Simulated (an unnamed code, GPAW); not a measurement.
## Al2SeS (model structure) sheet: optical absorption

Wanted: the polarisability per area and the absorbance of a Al2SeS (model structure) sheet. The structure is a model built here, which may or may not match a known phase. The cell is first relaxed with the unnamed code.

Main program and level: GPAW 26.7.0; DFT, revPBE, plane-wave PAW (GPAW data sets), scalar-relativistic, RPA, optical limit.

## 1. The starting structure

The cell holds 4 atoms: 1 Se, 1 S and 2 Al. Cell: a = 3.713 Å, b = 3.713 Å, c = 33.190 Å, α = 90.0°, β = 90.0°, γ = 120.0°. All Ga replaced by Al in a single layer of Ga2SeS. Vacuum lies along c. The height across the vacuum is the one that the program set for its solve, not the one typed.

## 2. Relaxation

Spectra hang on bond lengths, so the cell is first brought to its minimum.

This step: DFT, revPBE, plane-wave PAW, default files, scalar-relativistic, relaxation (unnamed code).

File input.yaml:

```yaml
crystal:
  lattice:
    - [3.7128898814, 0.0, 0.0]
    - [-1.8564449407, 3.2154569588, 0.0]
    - [0.0, 0.0, 20.71316188]
  atoms:
    - { symbol: Se, position: [0.0, 0.0, 0.3866645] }
    - { symbol: S, position: [0.0, 0.0, 0.6133355] }
    - { symbol: Al, position: [0.6666666667, 0.3333333333, 0.56370333] }
    - { symbol: Al, position: [0.6666666667, 0.3333333333, 0.44477036] }
  periodic: [true, true, false]
kpoints:
  mp_grid: { grid: [7, 7, 1] }
scf:
  occupations: { method: fermi_dirac, width: 0.05 }
hamiltonian:
  xc: revpbe
output:
  forces: true
  stress: true
  write_density: true
  write_potential: true
  elf: true
  volumetric_format: npy
relax:
  f_tol: 0.02
  max_steps: 50
  cell: {}
```

On the command line:

```console
dft run input.yaml --threads 1 --pin off --max-ram 4096MiB --backend cpu --events-out ev --progress --plain --runs-dir out
```

Numbers of over 12 decimals in the logs are rounded to 6 here.

The program printed:

```text
Warning: crystal.periodic: the lattice vector that does not repeat stood 0.000° off the slab's normal, 20.713 Å along it as the deck builds it. The run solves the slab on a vector along the normal, 33.190 Å long, with every atom where it was (on the deck's vector they left 16.02 Å outside them, and the widest stretch free of ions among them is 2.46 Å). A fractional position that the run reports is one of the run's ce [...]
crystal.periodic: the lattice vector that does not repeat stood 0.000° off the slab's normal, 20.713 Å along it as the deck builds it. The run solves the slab on a vector along the normal, 33.190 Å long, with every atom where it was (on the deck's vector they left 16.02 Å outside them, and the widest stretch free of ions among them is 2.46 Å). A fractional position that the run reports is one of the run's cell, which [...]
Engine: dft, aarch64-unknown-linux-gnu
Pseudopotentials: kind: paw
Pseudopotential: Se, paw, valence charge 16, recommended cutoff 420 eV (normal), Se.paw
Pseudopotential: S, paw, valence charge 6, recommended cutoff 420 eV (normal), S.paw
Pseudopotential: Al, paw, valence charge 3, recommended cutoff 420 eV (normal), Al.paw
Functional definition: revPBE
  parameter kappa = 1.245
  parameter beta = 0.066725
  exchange = pbe_x(kappa = kappa, mu = beta*pi^2/3)
  correlation = pbe_c(beta = beta)
Crystal: 4 atoms, lattice volume = 396.245 Å³
Basis set: ecut = 420 eV, 7803 PW (Γ), exchange–correlation on 50×50×450 points (8 copies of the dense FFT grid, shifted against one another)
Bands: 18, of which v1, the nominal top of the filled ones, is band 14 counted from 1 (13 counted from 0)
Symmetry: 6 space group operations
Space group: P3m1 (ITA 156), of the structure as read, at distance tolerance 7.3e-5 Å
k-points: 8 of 49 (time reversal used)
Non-local potential: Se, projectors of the file, l = 0: 2, l = 1: 2, l = 2: 3, l = 3: 1
Non-local potential: S, projectors of the file, l = 0: 2, l = 1: 2, l = 2: 2
Non-local potential: Al, projectors of the file, l = 0: 2, l = 1: 2, l = 2: 1
PAW form: soft (Blöchl's): semilocal exchange-correlation on the pseudo side does not see the compensation charge
PAW frozen core: Se, regenerated for the run's functional, and the local potential with it (the file was generated under x = pbe(κ = 0.804, μ = 0.219515), c = pbe(β = 0.066725))
PAW frozen core: S, regenerated for the run's functional, and the local potential with it (the file was generated under x = pbe(κ = 0.804, μ = 0.219515), c = pbe(β = 0.066725))
PAW frozen core: Al, regenerated for the run's functional, and the local potential with it (the file was generated under x = pbe(κ = 0.804, μ = 0.219515), c = pbe(β = 0.066725))
PAW one-centre angular grid: Se, 590 points (default); XC on 64 Gauss nodes
PAW one-centre angular grid: S, 110 points (default); XC on 64 Gauss nodes
PAW one-centre angular grid: Al, 110 points (default); XC on 64 Gauss nodes
Initial density: superposition of atomic densities (neutral atoms: chi_scale 0, normalization atom), corrected by the library's trained network
Initial wavefunctions: pseudopotential atomic-orbital guess
Functional: x = revpbe(κ = 1.245, μ = 0.219515), c = pbe(β = 0.066725)
SCF iter   1: F=—  HF=-7460.358584 eV  |F-HF|=—  |Δ(HF+E_count)|=         —  Δρ=1.01e-3  dr2=7.80e-3  ethr=1.77e-3  ⟨swp⟩=13.5  Hψ=1254  notcnv=0
preconditioner: auto → Resta (q_TF=auto, 1.754 Å⁻¹)  ε∞=1.8  [insulator: Δε(μ)=2.080 eV  Ē_g=9.041 eV  σ=0.050 eV  W_gap=1.00  n_scr=18 (ndim 8)  ℏωp=7.9 eV  f_vac=0.737  D(μ)=0.00/eV (n_scr^D=0)  ε∞_Penn≈1.8  vacuum switching on, ρ_ref=5.9e-3 e/Å³]
SCF iter   2: F=—  HF=-7460.358527 eV  |F-HF|=—  |Δ(HF+E_count)|=   5.64e-5  Δρ=4.92e-4  dr2=3.39e-3  ethr=2.79e-5  ⟨swp⟩=3.6  Hψ=367  notcnv=0
SCF iter   3: F=—  HF=-7460.358647 eV  |F-HF|=—  |Δ(HF+E_count)|=   1.20e-4  Δρ=2.90e-4  dr2=1.18e-3  ethr=1.21e-5  ⟨swp⟩=2.2  Hψ=217  notcnv=0
SCF iter   4: F=—  HF=-7460.358806 eV  |F-HF|=—  |Δ(HF+E_count)|=   1.59e-4  Δρ=1.39e-4  dr2=1.15e-4  ethr=4.22e-6  ⟨swp⟩=2.1  Hψ=190  notcnv=0
SCF iter   5: F=—  HF=-7460.358911 eV  |F-HF|=—  |Δ(HF+E_count)|=   1.05e-4  Δρ=4.64e-5  dr2=2.59e-5  ethr=4.09e-7  ⟨swp⟩=3.1  Hψ=262  notcnv=0
SCF iter   6: F=—  HF=-7460.358969 eV  |F-HF|=—  |Δ(HF+E_count)|=   5.77e-5  Δρ=1.41e-5  dr2=1.02e-6  ethr=9.24e-8  ⟨swp⟩=2.0  Hψ=204  notcnv=0
SCF iter   7: F=—  HF=-7460.358971 eV  |F-HF|=—  |Δ(HF+E_count)|=   1.52e-6  Δρ=5.51e-6  dr2=1.44e-7  ethr=3.63e-9  ⟨swp⟩=2.9  Hψ=287  notcnv=0
SCF iter   8: F=-7460.358971 eV  HF=-7460.358971 eV  |F-HF|=3.59e-8  |Δ(HF+E_count)|=   3.30e-7  Δρ=1.31e-6  dr2=8.23e-9  ethr=3.57e-10  ⟨swp⟩=13.1  Hψ=1183  notcnv=0
SCF 1 converged in 8 iterations: F = -7460.358971 eV  dr2 = 8.23e-9
  greatest PAW one-centre occupation: 1.000 electrons in one spin orbital (limit 2), on the Se atom at site 0 (counted from 0), in its partial waves of l = 2
relax step   1: F+E_penalty+E_count = -7460.35897102 eV  Δ(F+E_penalty+E_count) = +0.000e0 eV  max|allowed force component| = 1.055e0 eV/Å  Δτ_max = 0.0000 Å  P = -0.108 N/m  Ω = 396.245 Å³  fix = [c, alpha, beta]  reactions: c +0.000 N/m  (8 SCF iters, dr2 threshold 1.00e-7 eV, accepted)
Crystal: 4 atoms, lattice volume = 396.212 Å³
Initial density: handed on by an earlier stage of this run
Initial wavefunctions: those handed on with the density
iter 1 solved again at ethr=8.40e-5 eV; its pass at ethr=3.10e-3 eV (dr2=2.35e-2 eV) is discarded
SCF iter   1: F=—  HF=-7460.423079 eV  |F-HF|=—  |Δ(HF+E_count)|=         —  Δρ=2.11e-3  dr2=2.23e-2  ethr=8.40e-5  ⟨swp⟩=2.2  Hψ=1237  notcnv=0
preconditioner: auto → Resta (q_TF=auto, 1.754 Å⁻¹)  ε∞=1.8  [insulator: Δε(μ)=2.157 eV  Ē_g=9.043 eV  σ=0.050 eV  W_gap=1.00  n_scr=18 (ndim 8)  ℏωp=7.9 eV  f_vac=0.732  D(μ)=0.00/eV (n_scr^D=0)  ε∞_Penn≈1.8  vacuum switching on, ρ_ref=5.9e-3 e/Å³]
SCF iter   2: F=—  HF=-7460.423065 eV  |F-HF|=—  |Δ(HF+E_count)|=   1.44e-5  Δρ=1.01e-3  dr2=8.02e-3  ethr=7.96e-5  ⟨swp⟩=2.8  Hψ=222  notcnv=0
SCF iter   3: F=—  HF=-7460.422934 eV  |F-HF|=—  |Δ(HF+E_count)|=   1.31e-4  Δρ=6.55e-4  dr2=2.77e-3  ethr=2.86e-5  ⟨swp⟩=2.2  Hψ=215  notcnv=0
SCF iter   4: F=—  HF=-7460.423261 eV  |F-HF|=—  |Δ(HF+E_count)|=   3.28e-4  Δρ=3.95e-4  dr2=1.49e-3  ethr=9.90e-6  ⟨swp⟩=2.1  Hψ=229  notcnv=0
SCF iter   5: F=—  HF=-7460.423201 eV  |F-HF|=—  |Δ(HF+E_count)|=   6.04e-5  Δρ=1.15e-4  dr2=8.77e-5  ethr=5.33e-6  ⟨swp⟩=2.1  Hψ=219  notcnv=0
SCF iter   6: F=—  HF=-7460.423140 eV  |F-HF|=—  |Δ(HF+E_count)|=   6.07e-5  Δρ=5.68e-5  dr2=1.10e-5  ethr=3.13e-7  ⟨swp⟩=2.2  Hψ=259  notcnv=0
SCF iter   7: F=—  HF=-7460.423134 eV  |F-HF|=—  |Δ(HF+E_count)|=   6.22e-6  Δρ=1.96e-5  dr2=1.17e-6  ethr=3.94e-8  ⟨swp⟩=2.5  Hψ=265  notcnv=0
SCF iter   8: F=-7460.423134 eV  HF=-7460.423134 eV  |F-HF|=7.63e-9  |Δ(HF+E_count)|=   4.25e-7  Δρ=2.58e-6  dr2=3.26e-8  ethr=1.43e-9  ⟨swp⟩=13.8  Hψ=1440  notcnv=0
SCF 2 converged in 8 iterations: F = -7460.423134 eV  dr2 = 3.26e-8
relax step   2: F+E_penalty+E_count = -7460.42313354 eV  Δ(F+E_penalty+E_count) = -6.416e-2 eV  max|allowed force component| = 2.667e-2 eV/Å  Δτ_max = 0.0733 Å  P = -0.199 N/m  Ω = 396.212 Å³  energy of the carried Pulay correction = +1.079e-6 eV  fix = [c, alpha, beta]  reactions: c -0.000 N/m  (8 SCF iters, dr2 threshold 4.00e-7 eV, accepted)
Crystal: 4 atoms, lattice volume = 395.506 Å³
Basis set: ecut = 420 eV, 7767 PW (Γ), exchange–correlation on 50×50×450 points (8 copies of the dense FFT grid, shifted against one another)
iter 1 solved again at ethr=1.08e-7 eV; its pass at ethr=3.10e-3 eV (dr2=3.01e-5 eV) is discarded
SCF iter   1: F=—  HF=-7460.423440 eV  |F-HF|=—  |Δ(HF+E_count)|=         —  Δρ=4.57e-5  dr2=2.67e-5  ethr=1.08e-7  ⟨swp⟩=3.0  Hψ=1202  notcnv=0
preconditioner: auto → Resta (q_TF=auto, 1.755 Å⁻¹)  ε∞=1.8  [insulator: Δε(μ)=2.137 eV  Ē_g=9.025 eV  σ=0.050 eV  W_gap=1.00  n_scr=18 (ndim 8)  ℏωp=7.9 eV  f_vac=0.734  D(μ)=0.00/eV (n_scr^D=0)  ε∞_Penn≈1.8  vacuum switching on, ρ_ref=5.9e-3 e/Å³]
SCF iter   2: F=—  HF=-7460.423359 eV  |F-HF|=—  |Δ(HF+E_count)|=   8.08e-5  Δρ=2.74e-5  dr2=1.05e-5  ethr=9.53e-8  ⟨swp⟩=2.0  Hψ=198  notcnv=0
SCF iter   3: F=—  HF=-7460.423358 eV  |F-HF|=—  |Δ(HF+E_count)|=   1.05e-6  Δρ=1.35e-5  dr2=2.56e-6  ethr=3.74e-8  ⟨swp⟩=2.5  Hψ=197  notcnv=0
SCF iter   4: F=—  HF=-7460.423358 eV  |F-HF|=—  |Δ(HF+E_count)|=   7.55e-8  Δρ=8.04e-6  dr2=7.57e-7  ethr=9.15e-9  ⟨swp⟩=2.2  Hψ=204  notcnv=0
SCF iter   5: F=-7460.423358 eV  HF=-7460.423358 eV  |F-HF|=2.66e-8  |Δ(HF+E_count)|=   5.51e-8  Δρ=2.76e-6  dr2=3.44e-8  ethr=1.64e-10  ⟨swp⟩=12.2  Hψ=1322  notcnv=0
SCF 3 converged in 5 iterations: F = -7460.423358 eV  dr2 = 3.44e-8
relax step   3: F+E_penalty+E_count = -7460.42335814 eV  Δ(F+E_penalty+E_count) = -2.246e-4 eV  max|allowed force component| = 7.544e-3 eV/Å  Δτ_max = 0.0008 Å  P = -0.074 N/m  Ω = 395.506 Å³  energy of the carried Pulay correction = +2.410e-5 eV  fix = [c, alpha, beta]  reactions: c -0.000 N/m  (5 SCF iters, dr2 threshold 4.59e-8 eV, accepted)
[...]
relax step   4: F+E_penalty+E_count = -7460.42341144 eV  Δ(F+E_penalty+E_count) = -5.330e-5 eV  max|allowed force component| = 3.752e-3 eV/Å  Δτ_max = 0.0012 Å  P = +0.004 N/m  Ω = 394.914 Å³  energy of the carried Pulay correction = +4.340e-5 eV  fix = [c, alpha, beta]  reactions: c +0.000 N/m  (6 SCF iters, dr2 threshold 6.35e-9 eV, accepted)
Initial wavefunctions: pseudopotential atomic-orbital guess (no wavefunctions were taken with the density)
iter 1 solved again at ethr=4.27e-7 eV; its pass at ethr=3.10e-3 eV (dr2=1.20e-4 eV) is discarded
SCF iter   1: F=—  HF=-7460.423451 eV  |F-HF|=—  |Δ(HF+E_count)|=         —  Δρ=2.06e-6  dr2=1.36e-8  ethr=4.27e-7  ⟨swp⟩=5.0  Hψ=1728  notcnv=0
eigensolver tolerance schedule: the retry pair's looser diagonalisation over-reported the residual by 8760.28 of it (diagonalisation noise at an unbounded share of the residual, at the tolerance the schedule requests for it); recorded, not acted on — ethr = c·dr2/N_el stays at c = 1.0e-1
SCF iter   2: F=—  HF=-7460.423369 eV  |F-HF|=—  |Δ(HF+E_count)|=   8.13e-5  Δρ=1.23e-6  dr2=1.75e-8  ethr=4.87e-11  ⟨swp⟩=5.0  Hψ=480  notcnv=0
SCF iter   3: F=—  HF=-7460.423369 eV  |F-HF|=—  |Δ(HF+E_count)|=   1.89e-9  Δρ=7.93e-7  dr2=2.62e-9  ethr=4.87e-11  ⟨swp⟩=2.2  Hψ=207  notcnv=0
SCF iter   4: F=—  HF=-7460.423369 eV  |F-HF|=—  |Δ(HF+E_count)|=   1.67e-9  Δρ=4.92e-7  dr2=2.54e-9  ethr=9.36e-12  ⟨swp⟩=3.0  Hψ=286  notcnv=0
SCF iter   5: F=—  HF=-7460.423369 eV  |F-HF|=—  |Δ(HF+E_count)|=   1.06e-9  Δρ=1.56e-7  dr2=9.20e-11  ethr=9.07e-12  ⟨swp⟩=2.1  Hψ=175  notcnv=0
SCF iter   6: F=—  HF=-7460.423369 eV  |F-HF|=—  |Δ(HF+E_count)|=  2.36e-10  Δρ=4.75e-8  dr2=4.35e-11  ethr=1.00e-12  ⟨swp⟩=2.9  Hψ=244  notcnv=0
SCF iter   7: F=-7460.423369 eV  HF=-7460.423369 eV  |F-HF|=3.64e-11  |Δ(HF+E_count)|=  2.36e-11  Δρ=1.75e-8  dr2=1.83e-12  ethr=1.00e-12  ⟨swp⟩=10.4  Hψ=1029  notcnv=0
SCF 5 converged in 7 iterations: F = -7460.423369 eV  dr2 = 1.83e-12
relax step   5: F+E_penalty+E_count = -7460.42336945 eV  Δ(F+E_penalty+E_count) = +4.199e-5 eV  max|allowed force component| = 3.751e-3 eV/Å  Δτ_max = 0.0000 Å  P = +0.003 N/m  Ω = 394.914 Å³  fix = [c, alpha, beta]  reactions: c +0.000 N/m  stress off target by 3.26e-3 N/m on what of the cell is left free  SCF on the basis re-selected at this cell (its energy is not comparable with the rows above)  (7 SCF iters)
basis re-selected at this cell: Δ(F+E_penalty+E_count) = +4.199e-5 eV, ΔP = -0.001 N/m vs the last step (what re-selecting the basis moved, of the pressure what is left beyond the Pulay correction that the steps carried, after the strain that the cell walked since its last selection, with what the two solves' SCF thresholds leave and, on support functions, any second-order correction that the steps lacked; it is no m [...]
WARN: The output density's exchange-correlation potential varies sharply where the density is thin. Do not read a vacuum level from v_tot or v_xc, or from such a field of the output density. On a cell that repeats whose density bears no net charge and no dipole along the vacuum's axis use v_es (v_loc + v_h of the components); under efield.dipole_correction with no amplitude use v_es + v_field, which holds any externa [...]
SCF converged after 7 iterations
Free energy (F): -7460.423369 eV
Harris-Foulkes:  -7460.423369 eV  (|F-HF|=3.64e-11)
Internal energy: -7460.423369 eV  (E = F + TS)
E sigma→0 (E₀):  -7460.423369 eV
Fermi energy:    -4.838651 eV
--- Per-component energies (eV) ---
  E_band       = -718.056056
  E_kinetic    = 269.143047
  E_local      = -38397.408488  (includes V_loc(G=0)·N_el)
  E_nonlocal   = -549.163390
  E_hartree    = 18995.888670
  E_xc         = -280.328042
  E_vxc        = -241.855802  (∫ρ·V_xc dr)
  E_paw        = -3456.036627  (= ΣΔE_a)
  E_vpaw       = 209.451785  (= ΣTr[D̂ρ^β])
  E_aug_tail   = -0.000590  (compensation charges beyond the density's cutoff)
  E_ewald      = 15957.735717
  E_core_change = -0.253666  (= ΣΔE_core)
  E_smearing   = -0.000000  (= −TS)
  E_closure    = 0.000000  (closes the sum)
  Σ components = -7460.423369   (vs F -7460.423369, Δ=0.00e0)
--- Forces (eV/Å), atoms counted from 1 ---
  atom   1  Se     0.00000000     0.00000000     0.00374306
  atom   2  S      0.00000000     0.00000000     0.00083301
  atom   3  Al     0.00000000    -0.00000000    -0.00082339
  atom   4  Al     0.00000000    -0.00000000    -0.00375027
  max |Σ_I F_I| component: 2.41e-6 eV/Å
--- 2D stress c σ (N/m, compression-positive) ---
        0.003257       0.000000       0.000000
        0.000000       0.003257       0.000000
        0.000000       0.000000       0.000000
  P = ½ c Tr σ = 0.0033 N/m
--- Band table (eV; the first three rows and the last of 8) ---
  k-point 0: bands = [... 10 lower, -7.5037, -6.3320, -6.3320, -6.0873, -2.9789, -2.0438, -0.7155, -0.7155]
  k-point 1: bands = [... 10 lower, -7.7112, -7.5155, -6.6080, -5.9460, -2.2145, -1.7419, -0.8487, -0.4368]
  k-point 2: bands = [... 10 lower, -8.1299, -8.1101, -7.1165, -6.0119, -3.1150, -2.1053, -0.8979, -0.7696]
  k-point 7: bands = [... 10 lower, -9.2150, -8.2688, -7.5023, -6.6191, -3.5616, -1.5657, -1.4768, -0.3586]
--- Relaxed structure (4 steps of the walk, 4 accepted, 1 SCFs on fresh bases) ---
  F+E_penalty+E_count = -7460.42336945 eV   max|allowed force component| = 3.751e-3 eV/Å   (the final SCF, on the basis selected at the relaxed cell)
  cell:  # Å, volume = 394.9142 Å³
    - [3.706649, 0.0, 0]
    - [-1.853325, 3.210052, 0]
    - [0, 0, 33.190146]
  atoms:
    - { symbol: Se, position: [2.312964634420331e-17, 4.6259292714256025e-18, 0.239171] }
    - { symbol: S, position: [2.312964634420331e-17, 4.6259292714256025e-18, 0.384686] }
    - { symbol: Al, position: [0.666667, 0.333333, 0.354010] }
    - { symbol: Al, position: [0.666667, 0.333333, 0.275572] }
```

Elapsed: 29 s, on 1 thread of Arm Neoverse V2, shared host; peak memory 0.48 GiB.

With the open boundary the program solves in a cell lengthened to 33.2 Å along the normal; volumes below are of that cell.

The steps of the relaxation:

| step | energy less that of the first step (eV) | largest force component (eV/Å) | volume (Å³) |
| --- | --- | --- | --- |
| 1 | 0.0000 | 1.0555 | 396.25 |
| 2 | -0.0642 | 0.0267 | 396.21 |
| 3 | -0.0644 | 0.0075 | 395.51 |
| 4 | -0.0644 | 0.0038 | 394.91 |
| 5* | -0.0644 | 0.0038 | 394.91 |

Relaxation steps marked * repeat the geometry before them on a plane-wave basis chosen anew for their cell, so energy and pressure can jump there.

Forces are held to the 6 operations that the run works with; a distortion that breaks them can't arise in this run.

| cell as run | before | after | change |
| --- | --- | --- | --- |
| a (Å) | 3.713 | 3.707 | -0.2 % |
| b (Å) | 3.713 | 3.707 | -0.2 % |

The atoms that moved most (Å, along periodic axes as changes of fractional coordinates times the final cell, across vacuum about the mean position):

| atom | dx | dy | dz | length |
| --- | --- | --- | --- | --- |
| Al3 | 0.000 | 0.000 | 0.074 | 0.074 |
| Se1 | 0.000 | 0.000 | -0.071 | 0.071 |
| Al4 | 0.000 | 0.000 | -0.066 | 0.066 |
| S2 | 0.000 | 0.000 | 0.064 | 0.064 |

The relaxed structure:

```cif
data_structure
_symmetry_space_group_name_H-M 'P 1'
_symmetry_Int_Tables_number 1
_cell_length_a 3.7066
_cell_length_b 3.7066
_cell_length_c 33.1901
_cell_angle_alpha 90.000
_cell_angle_beta 90.000
_cell_angle_gamma 120.000
_cell_volume 394.91
loop_
_atom_site_label
_atom_site_type_symbol
_atom_site_fract_x
_atom_site_fract_y
_atom_site_fract_z
_atom_site_occupancy
Se1 Se 0.00000 0.00000 0.23917 1
S2 S 0.00000 0.00000 0.38469 1
Al3 Al 0.66667 0.33333 0.35401 1
Al4 Al 0.66667 0.33333 0.27557 1
```

The relaxation ends with a largest force component of 0.0038 eV/Å.

(Part 1 of 2 ends here.)

[Machine, clock and banner lines and Python warnings are left out of the logs.]

[Logs are printed without paths, hosts, clocks, repeated set-up lines and the standing remarks that a program may print on its own settings, such as how far it seeks lower states.]

[Hosts, paths, dates, database ids (printed as entryN), source tags and the programs' standing remarks are cut or masked in the printed files.]
